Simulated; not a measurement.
# Bands by layer and vacuum level of monolayer HfNCl, part 2 of 3

Aim: the bands that angle-resolved photoemission would see on monolayer HfNCl, and the vacuum level.

DFT, PBEsol, plane-wave PAW, default files, scalar-relativistic (the session's first sound run).

So far, gap on the k-mesh (eV): step 2 (relaxing the atoms) 2.34.

**3. Layer-resolved bands, DOS and potential (continued)**

A(k,E), top over k along the path and E. Zero: valence-band maximum.

Ten even steps from '0' (0.01 eV⁻¹) to '9' (1.70 eV⁻¹), each cell a mean:
```
333333444333333334433333333333
444432112443334432234444445544
001223332245554322221122221000
000111222212221222222211111000
110001122333333333211110000011
000000000001111000000000000000
000000000000000000000000000000
000000000000000000000000000000
000000000000000000000000000000
000000000000000000000000000000
000000000111111100000000000000
000011111101110111111111111000
111111111236764322111111111111
123344567897679876532211122221
333223345533233554467776653233
432344554321111345433456665444
899866553345554334443333346788
444555433334444333467765566654
443332222211001222111112211134
001100000000000000011110011210
000000000000000000000011100000
000000000000000000000000000000
```
Columns: k along the path (Å⁻¹) from 0 to 2.78; rows upwards: E (eV) from -6.52 to 6.26.

A(k,E), middle over k along the path and E. Zero: valence-band maximum.

Ten even steps from '_' (0.03 eV⁻¹) to '@' (2.59 eV⁻¹), each cell a mean:
```
====--------====--....________..::--==------======------====
==++++==--::....::==--::..::::==--::::--============++++====
____..::==++++==----++++++++++--::------------==----::..____
____..--------====--::::--::::--------==++++======----..____
----::..::------==++**********++++++==::::------::....::----
____..--::________....::::::....______________..::--::______
------..____________________________________________::------
..________________________________________________________..
____________________________________________________________
____________________________________________________________
::::..__________..::::::::::::::..__________________....::::
::----==------::::..............::::------==****##**++==--::
============::..........::::........::==++++====--::::----==
====++++++******++==--::::::--====++++==--::::::::--==++====
++++----::::::::::::::::::::::::::::----------::--==----++++
............::------::........--------::--==++**++--::::....
::--==============++##%%%%%%##**====++++==--------====----::
====------====++**##%%@@@@@@%%####++==--------::::--========
------====++====------::..::::--------..______________..::--
____________________________________..::::::........::::..__
__________________________________________....::....________
____________________________________________________________
```
Columns: k along the path (Å⁻¹) from 0 to 2.78; rows upwards: E (eV) from -6.52 to 6.26.

Peaks of A(k,E) at the labelled points: for each region the eleven nearest the zero at most, each over 6 % of that point's highest, and the highest may be left out; weight and spread sum the levels within three half widths or 0.3 eV, so near peaks share levels. Peaks of the spectral function, the first 40 of 96 rows:

```tsv
point	weight on	E (eV)	A (1/eV)	weight near the peak	rms spread of levels (eV)
K	total	-4.52	4.51	2	0
K	total	-3.64	5.75	3	0.075
K	total	-3.06	4.743	2	0.02
K	total	-2.2	4.578	2	0
K	total	-1.28	4.447	2	0
K	total	-0.1	2.25	1	0
K	total	2.34	2.201	1	0
K	total	3.6	2.219	1	0
K	total	5.44	4.551	2	0
K	total	5.94	2.965	2	0.163
K	total	6.26	2.847	2	0.163
K	top	-4.52	1.425	0.634	0
K	top	-3.62	2.145	0.965	0.039
K	top	-3.06	2.002	0.876	0.02
K	top	-2.2	0.939	0.394	0
K	top	-1.3	0.784	0.347	0
K	top	2.34	0.247	0.109	0
K	top	3.6	0.343	0.152	0
K	top	5.44	1.264	0.56	0
K	top	5.94	0.769	0.539	0.163
K	top	6.26	0.782	0.539	0.163
K	middle	-4.52	1.635	0.72	0
K	middle	-3.78	2.16	1.06	0.061
K	middle	-3.06	0.719	0.239	0.02
K	middle	-2.2	2.68	1.204	0
K	middle	-1.28	2.836	1.285	0
K	middle	-0.1	1.996	0.908	0
K	middle	2.34	1.675	0.768	0
K	middle	3.6	1.493	0.678	0
K	middle	5.44	1.989	0.866	0
K	middle	5.94	1.398	0.902	0.163
K	middle	6.26	1.255	0.902	0.163
Γ	total	-4	6.478	3	0.035
Γ	total	-3.4	6.073	3	0.057
Γ	total	-2.24	2.487	1	0
Γ	total	-1.28	8.26	4	0.032
Γ	total	0	2.29	1	0
Γ	total	3.46	4.61	3	0.198
Γ	total	3.88	2.844	3	0.198
Γ	total	4.66	4.976	3	0.134
```

The DOS has structure finer than the step of the table below, so its rows give means over 1 eV, whole bins alone (the curve runs from -16.9 to 5.71 eV). Peaks (eV: height): total -10.7: 112; Hf 4f -10.7: 111; Cl 3p -3.8: 4.87, -3.2: 4.37, -2.0: 3.65, -1.4: 3.65; N 2p -3.8: 2.94, -3.2: 2.12, -1.4: 2.82, -0.5: 3.34; Hf 5d 3.7: 3.56, 4.2: 2.87, 4.7: 3.46, 5.4: 3.76.

* holds the states left over by the projection beside any projected weight of its own. Table of DOS by E, zero at the valence-band maximum; means over each step; 7 of 9 lines; values in states/eV/cell:

```tsv
E (eV)	total	Hf 4f	Cl 3p	N 2p	Hf 5d	N 2s	Hf 6s
-16	0	0	0	0	0	0	0
-15	1.40	0.00171	0.00711	0.00578	0.0364	0.0539	0.190
-14	2.61	0.00575	0.00902	0.00679	0.172	0.0202	0.0688
-13	2.76	0.158	0.00499	0.0171	0.435	1.67	0.225
-12	1.23	0.103	0.00222	0.00156	0.259	0.806	0.0108
-11	26.3	26.1	0.00821	0.0569	0.0453	0.0997	0.0162
-10	1.67	1.57	0.00180	0.00402	0.0274	0.0573	0.00455
-9	0	0	0	0	0	0	0
-8	0	0	0	0	0	0	0
-7	0	0	0	0	0	0	0
-6	0.0487	1.3e-4	0.0117	0.0173	0.0134	2.9e-5	0.00548
-5	1.73	0.00535	0.462	0.636	0.420	0.00599	0.156
-4	6.13	0.00916	2.75	1.72	1.29	0.0526	0.155
-3	5.40	0.00955	2.85	1.24	1.07	0.0390	0.0867
-2	5.50	0.0181	3.13	1.60	0.606	0.0210	0.0364
-1	3.62	0.0144	1.21	1.82	0.492	0.00530	0.0285
0	1.57	0.00594	0.271	1.08	0.153	0.00233	0.0154
1	0	0	0	0	0	0	0
2	0.109	0	0.00645	0.0133	0.0860	3.4e-5	8.5e-4
3	0.858	6.0e-4	0.0185	0.109	0.677	0.00345	0.0240
4	3.36	0.00163	0.141	0.287	2.64	0.0287	0.108
5	4.20	0.00140	0.288	0.274	3.09	0.0612	0.125
```

Sums over each group's atoms; a table of it gives point samples, which can step over narrow peaks. Table of DOS of the group by E, zero at the valence-band maximum; 7 of 14 lines; values in states/eV:

```tsv
E (eV)	layer 2: Hf 4f	layer 3: Hf 4f	layer 1: Cl 3p	other layers: Cl 3p	layer 2: N 2p	layer 3: N 2p	layer 2: Hf 5d
-16	0	0	0	0	0	0	0
-15	6.4e-4	6.4e-4	0.00228	0.00228	0.00156	0.00156	0.00369
-14	4.2e-4	4.2e-4	4.7e-4	4.7e-4	3.5e-4	3.5e-4	0.0135
-13	0.0491	0.0491	0.00212	0.00212	0.00956	0.00956	0.158
-12	4.1e-4	4.1e-4	8.9e-6	8.9e-6	5.9e-6	5.9e-6	0.00109
-11	4.55	4.55	0.00112	0.00112	0.0117	0.0117	0.00159
-10	1.5e-4	1.5e-4	0	0	0	0	5.7e-6
-9	0	0	0	0	0	0	0
-8	0	0	0	0	0	0	0
-7	0	0	0	0	0	0	0
-6	0	0	1.1e-5	1.1e-5	1.6e-5	1.6e-5	1.3e-5
-5	0.00296	0.00296	0.231	0.231	0.334	0.334	0.219
-4	0.00432	0.00432	1.69	1.69	0.892	0.892	0.712
-3	0.00596	0.00596	1.67	1.67	0.764	0.764	0.647
-2	0.00960	0.00960	1.76	1.76	0.823	0.823	0.325
-1	0.00483	0.00483	0.211	0.211	0.691	0.691	0.226
0	0.00194	0.00194	0.100	0.100	0.384	0.384	0.0429
1	0	0	0	0	0	0	0
2	0	0	2.1e-4	2.1e-4	3.4e-4	3.4e-4	0.00223
3	3.4e-4	3.4e-4	0.00859	0.00859	0.0629	0.0629	0.325
4	7.5e-4	7.5e-4	0.0699	0.0699	0.127	0.127	1.13
5	5.1e-4	5.1e-4	0.113	0.113	0.0969	0.0969	1.36
```

This run's widths, added to any smearing of the DOS itself: Gaussian 0.45 eV, Lorentzian 0.1 eV. Table of intensity by binding energy, zero at the valence-band maximum; values in % of the maximum within 13 eV:

```tsv
binding energy (eV)	21.2 eV	60 eV	900 eV	1486.7 eV	9251.7 eV
-1.0	0.700	0.310	0.0117	0.0130	0.0378
-0.5	1.82	0.849	0.0175	0.0203	0.0756
0.0	17.4	8.60	0.0817	0.103	0.542
0.5	42.8	20.7	0.194	0.257	1.42
1.0	40.5	17.5	0.233	0.311	1.68
1.5	77.1	29.9	0.524	0.658	3.07
2.0	74.1	26.9	0.549	0.678	2.97
2.5	55.4	18.7	0.446	0.556	2.53
3.0	78.2	26.9	0.607	0.823	4.68
3.5	89.9	32.2	0.662	0.921	5.55
4.0	88.5	31.5	0.662	0.919	5.63
4.5	36.3	13.6	0.283	0.405	2.76
5.0	23.4	9.16	0.194	0.275	2.00
5.5	9.50	3.68	0.103	0.138	0.860
6.0	1.27	0.535	0.0567	0.0610	0.149
6.5	0.581	0.287	0.0641	0.0661	0.105
7.0	0.391	0.235	0.0803	0.0817	0.110
7.5	0.288	0.226	0.106	0.107	0.131
8.0	0.224	0.248	0.149	0.150	0.171
8.5	0.180	0.314	0.225	0.226	0.248
9.0	0.148	0.470	0.386	0.387	0.409
9.5	0.124	0.918	0.828	0.830	0.857
10.0	-	4.47	4.25	4.26	4.33
10.5	-	73.3	72.7	72.7	72.9
11.0	-	43.5	43.7	43.7	43.6
11.5	-	2.53	2.23	2.23	2.33
12.0	-	3.83	0.869	0.908	1.67
12.5	-	18.7	1.55	1.77	6.23
13.0	-	11.4	0.836	0.984	4.54
13.5	-	3.50	0.319	0.379	2.04
14.0	-	7.06	0.530	0.796	8.31
14.5	-	17.3	1.15	1.82	21.1
15.0	-	4.17	0.309	0.463	5.17
15.5	-	0.507	0.0727	0.0889	0.576
16.0	-	0.188	0.0457	0.0504	0.188
16.5	-	0.122	0.0359	0.0385	0.114
```

Maxima picked by a test of local sharpness, so broad peaks and shoulders can be missing; peaks within 0.45 eV of a curve's cut are left out. Valence peaks, by row:

```tsv
photon energy (eV)	binding energy (eV)	height (% of the maximum within 13 eV)	main shell	its share (%)
21.2	3.77	100	Cl 3p	43.61
21.2	3.27	88.61	Cl 3p	44.25
21.2	1.62	78.52	Cl 3p	47.73
21.2	0.47	42.98	N 2p	66.1
60	14.37	18.84	Cl 3s	89.26
60	12.57	19.17	N 2s	73.38
60	10.67	100	Hf 4f	97.43
60	3.77	35.91	N 2p	46.46
60	1.57	30.17	N 2p	55.76
60	0.47	20.9	N 2p	81.91
900	10.67	100	Hf 4f	99.94
1487	10.67	100	Hf 4f	99.91
9252	14.37	22.85	Cl 3s	93.19
9252	12.62	6.453	N 2s	36.46
9252	10.67	100	Hf 4f	99.31
9252	3.82	6.142	Hf 5d	67.48
```

From the valence-band maximum. Table of planar mean, electrostatic potential by z:

```tsv
z (Å)	planar mean, electrostatic potential (eV)
0.0	6.68
0.5	6.68
1.0	6.68
1.5	6.68
2.0	6.68
2.5	6.68
3.0	6.68
3.5	6.68
4.0	6.68
4.5	6.68
5.0	6.67
5.5	6.64
6.0	6.46
6.5	5.45
7.0	0.186
7.5	-5.01
8.0	-3.23
8.5	-2.62
9.0	-8.67
9.5	-13.9
10.0	-8.81
10.5	0.844
11.0	-3.68
11.5	-13.9
12.0	-11.0
12.5	-5.14
13.0	-1.80
13.5	-4.98
14.0	-2.71
14.5	4.08
15.0	6.24
15.5	6.60
16.0	6.66
16.5	6.67
17.0	6.68
17.5	6.68
18.0	6.68
18.5	6.68
19.0	6.68
19.5	6.68
20.0	6.68
20.5	6.68
21.0	6.68
```

The intensity has structure finer than the step of the table below, so its rows give means over 1 eV, whole bins alone (the curve runs from -16.9 to 1.41 eV). Peaks (eV: height): Cl K-beta -3.3: 100.0; Cl K-beta, E along x -2.7: 105; Cl K-beta, E along y -2.7: 105; Cl K-beta, E along z -3.6: 102, -1.9: 95.2; Cl L2,3 -14.4: 99.8.

Shapes are the site's partial DOS without matrix elements, which overweights lines from ligand s bands. Table of intensity by emission energy less the core level's binding energy, zero at the valence-band maximum; means over each step; 7 of 10 lines; values in % of the unpolarised maximum:

```tsv
emission energy less the core level's binding energy (eV)	Cl K-beta	Cl K-beta, E along x	Cl K-beta, E along y	Cl K-beta, E along z	Cl L2,3	Hf L-beta5	N K
-16	0.285	0.267	0.267	0.321	1.67	15.9	0.0623
-15	0.520	0.427	0.427	0.704	45.2	21.6	0.367
-14	0.603	0.489	0.489	0.830	59.1	27.8	0.489
-13	0.574	0.535	0.535	0.650	5.71	32.1	0.756
-12	0.626	0.624	0.624	0.631	0.800	32.1	0.381
-11	0.830	0.820	0.820	0.851	0.378	29.2	2.18
-10	0.980	0.962	0.962	1.01	0.233	27.1	1.12
-9	1.21	1.20	1.20	1.23	0.0624	27.7	0.248
-8	1.79	1.77	1.77	1.81	0.0444	32.3	0.339
-7	3.09	3.09	3.09	3.11	0.0375	42.0	0.621
-6	8.05	8.25	8.25	7.64	0.0945	58.0	5.10
-5	28.8	27.2	27.2	31.9	0.892	78.4	33.0
-4	79.9	76.1	76.1	87.5	1.64	95.2	81.4
-3	98.7	103	103	89.4	1.12	98.8	71.9
-2	93.3	95.0	95.0	90.1	0.304	89.1	80.9
-1	50.5	50.4	50.4	50.7	0.0922	72.4	94.3
0	16.0	16.0	16.0	16.1	0.119	53.9	52.0
```

Sums over each group's atoms; left-over states aren't shared out by site. Site centres, by row:

```tsv
group	element	shell	occupied states	centre of occupied part (eV)	centre up to the window's top (eV)
layer 1	Cl	3s	1.865	-13.99	-13.53
layer 1	Cl	3p	5.355	-2.788	-2.404
layer 2	Hf	6s	0.4995	-8.875	-5.48
layer 2	Hf	5d	2.509	-4.941	0.6846
layer 2	Hf	4f	13.99	-10.69	-10.69
layer 2	N	2s	1.415	-12.19	-11.44
layer 2	N	2p	4.108	-2.452	-1.874
layer 3	N	2s	1.415	-12.19	-11.44
layer 3	N	2p	4.108	-2.452	-1.874
layer 3	Hf	6s	0.4995	-8.875	-5.48
layer 3	Hf	5d	2.509	-4.941	0.6846
layer 3	Hf	4f	13.99	-10.69	-10.69
other layers	Cl	3s	1.865	-13.99	-13.53
other layers	Cl	3p	5.355	-2.788	-2.404
```

Window up to 5.7 eV. Shell moments, by row:

```tsv
element	shell	occupied states an atom	centre of occupied part (eV)	rms width of occupied part (eV)	centre up to the window's top (eV)	rms width up to the window's top (eV)
Cl	3s	1.865	-13.99	2.034	-13.53	3.533
Cl	3p	5.355	-2.788	1.241	-2.404	2.068
Hf	6s	0.4995	-8.875	5.146	-5.48	7.401
Hf	6p*	0.2477	-5.571	4.784	0.2878	6.126
Hf	5d	2.509	-4.941	4.071	0.6846	5.355
Hf	4f	13.99	-10.69	0.4592	-10.69	0.493
N	2s	1.415	-12.19	2.063	-11.44	4.056
N	2p	4.108	-2.452	1.78	-1.874	2.561
```

Table of broadened DOS, unweighted empty DOS by E, zero at the valence-band maximum; read off at these points:

```tsv
E (eV)	broadened DOS, unweighted empty DOS (states/eV/cell)
-0.94	0
-0.74	0
-0.64	0
-0.44	0
-0.24	0
-0.14	0
-0.04	0
0.06	0
0.26	0
0.36	0
0.56	0
0.66	0
0.86	0
1.06	0
1.16	0
1.36	6.7e-6
1.56	2.2e-4
1.66	9.4e-4
1.86	0.0111
2.06	0.0680
2.16	0.133
2.36	0.327
2.56	0.502
2.66	0.567
2.86	0.682
3.06	0.826
3.16	0.994
3.36	1.77
3.56	2.85
3.66	3.21
3.86	3.36
3.96	3.30
4.16	3.23
4.36	3.23
4.46	3.29
4.66	3.55
4.86	3.78
4.96	3.91
5.16	4.38
```

The spectra weight each projected shell by its atomic cross section (Dirac–Hartree–Slater) and angular factor, for unpolarised light with the analyser at 54.7° from the beam. Broadening, on top of any smearing of the DOS itself: a Gaussian of 0.45 eV and a Lorentzian of 0.1 eV plus 0 times the binding energy (full widths), Fermi edge at 300 K. Each atom is damped by exp[−depth/(λ cos θ)], θ = 45° from the normal, λ from the universal curve. Curves are cut 10 eV under the photon energy, above any shell that the free atom's threshold puts out of reach, or at the lower edge of the window: 9.6 eV at 21.2 eV, 16.9 eV at 60 eV, 16.9 eV at 900 eV, 16.9 eV at 1486.7 eV and 16.9 eV at 9251.7 eV. A star in tables and legends marks shells that hold the states left over by the projection (0.3 % of the filled ones), a stand-in for orbitals that the files don't project on. Dipole terms alone, which is rough above 3 keV; no background, satellites or final-state effects.

How the area divides among the shells (%):

```tsv
shell	21.2 eV	60 eV	900 eV	1486.7 eV	9251.7 eV
Cl 3s	0.0	6.6	1.3	2.1	17.2
Cl 3p	42.2	16.7	1.8	1.9	2.9
Hf 6s	0.0	0.1	0.0	0.1	2.5
Hf 5d	24.2	10.5	1.2	2.3	13.2
Hf 4f	0.0	29.1	94.9	92.8	61.2
N 2s	0.0	7.1	0.6	0.7	2.5
N 2p	33.5	29.9	0.1	0.1	0.1
```

Regions along c: top from 12.2 to 17.7 Å, middle from 9.1 to 12.1 Å. The top region's edge passes close to a layer, so the weights are only a guide.

States with weight above 0.08 nearest the zero at K of the zone, within the window kept, -5.5 to 6.3 eV (levels that the program groups as degenerate share a row):

```tsv
E (eV)	weight, total	weight, top	weight, middle
-4.53	2.00	0.63	0.72
-3.79	1.00	0.06	0.87
-3.63	2.00	0.90	0.19
-3.08	1.00	0.45	0.11
-3.04	1.00	0.43	0.13
-2.19	2.00	0.39	1.20
-1.29	2.00	0.35	1.28
-0.09	1.00	0.04	0.91
2.34	1.00	0.11	0.77
3.60	1.00	0.15	0.68
```

States with weight above 0.08 nearest the zero at Γ of the zone, within the window kept, -5.5 to 6.3 eV (levels that the program groups as degenerate share a row):

```tsv
E (eV)	weight, total	weight, top	weight, middle
-4.05	1.00	0.26	0.48
-3.98	2.00	0.24	1.49
-3.48	1.00	0.41	0.18
-3.36	2.00	0.29	1.40
-2.23	1.00	0.32	0.36
-1.31	2.00	0.80	0.40
-1.24	2.00	0.85	0.30
0.00	1.00	0.18	0.62
3.46	2.00	0.45	1.08
3.88	1.00	0.19	0.62
```

States with weight above 0.08 nearest the zero at M of the zone, within the window kept, -5.5 to 6.3 eV (levels that the program groups as degenerate share a row):

```tsv
E (eV)	weight, total	weight, top	weight, middle
-3.63	1.00	0.33	0.34
-3.03	1.00	0.15	0.70
-2.66	1.00	0.40	0.20
-2.64	1.00	0.17	0.65
-2.37	1.00	0.48	0.03
-2.18	1.00	0.38	0.23
-1.29	1.00	0.18	0.63
-0.61	1.00	0.04	0.92
-0.51	1.00	0.15	0.70
3.54	1.00	0.12	0.76
```

The largest force component on a free atom is 0.066 eV/Å. The relaxation held a dispersion term that this run leaves out, so the two needn't agree; the term doesn't enter the levels.

Run time: 19 s on 4 threads of Arm Neoverse N1, shared host (SCF, states at listed k-points, fields at the nuclei and DOS, PBEsol, HfNCl, 6 atoms, k-mesh 12×12×1, cutoff 420 eV).

[end of part 2 of 3]

[Logs are printed without paths, hosts, clocks, repeated set-up lines and the standing remarks that a program may print on its own settings, such as how far it seeks lower states.]

[Hosts, paths, dates, database ids (printed as entryN), source tags and the programs' standing remarks are cut or masked in the printed files.]

[Maps of the electrostatic potential energy from the program leave out the sawtooth potential of an applied field or a dipole correction, so their vacuum need not be flat; work functions include it.]
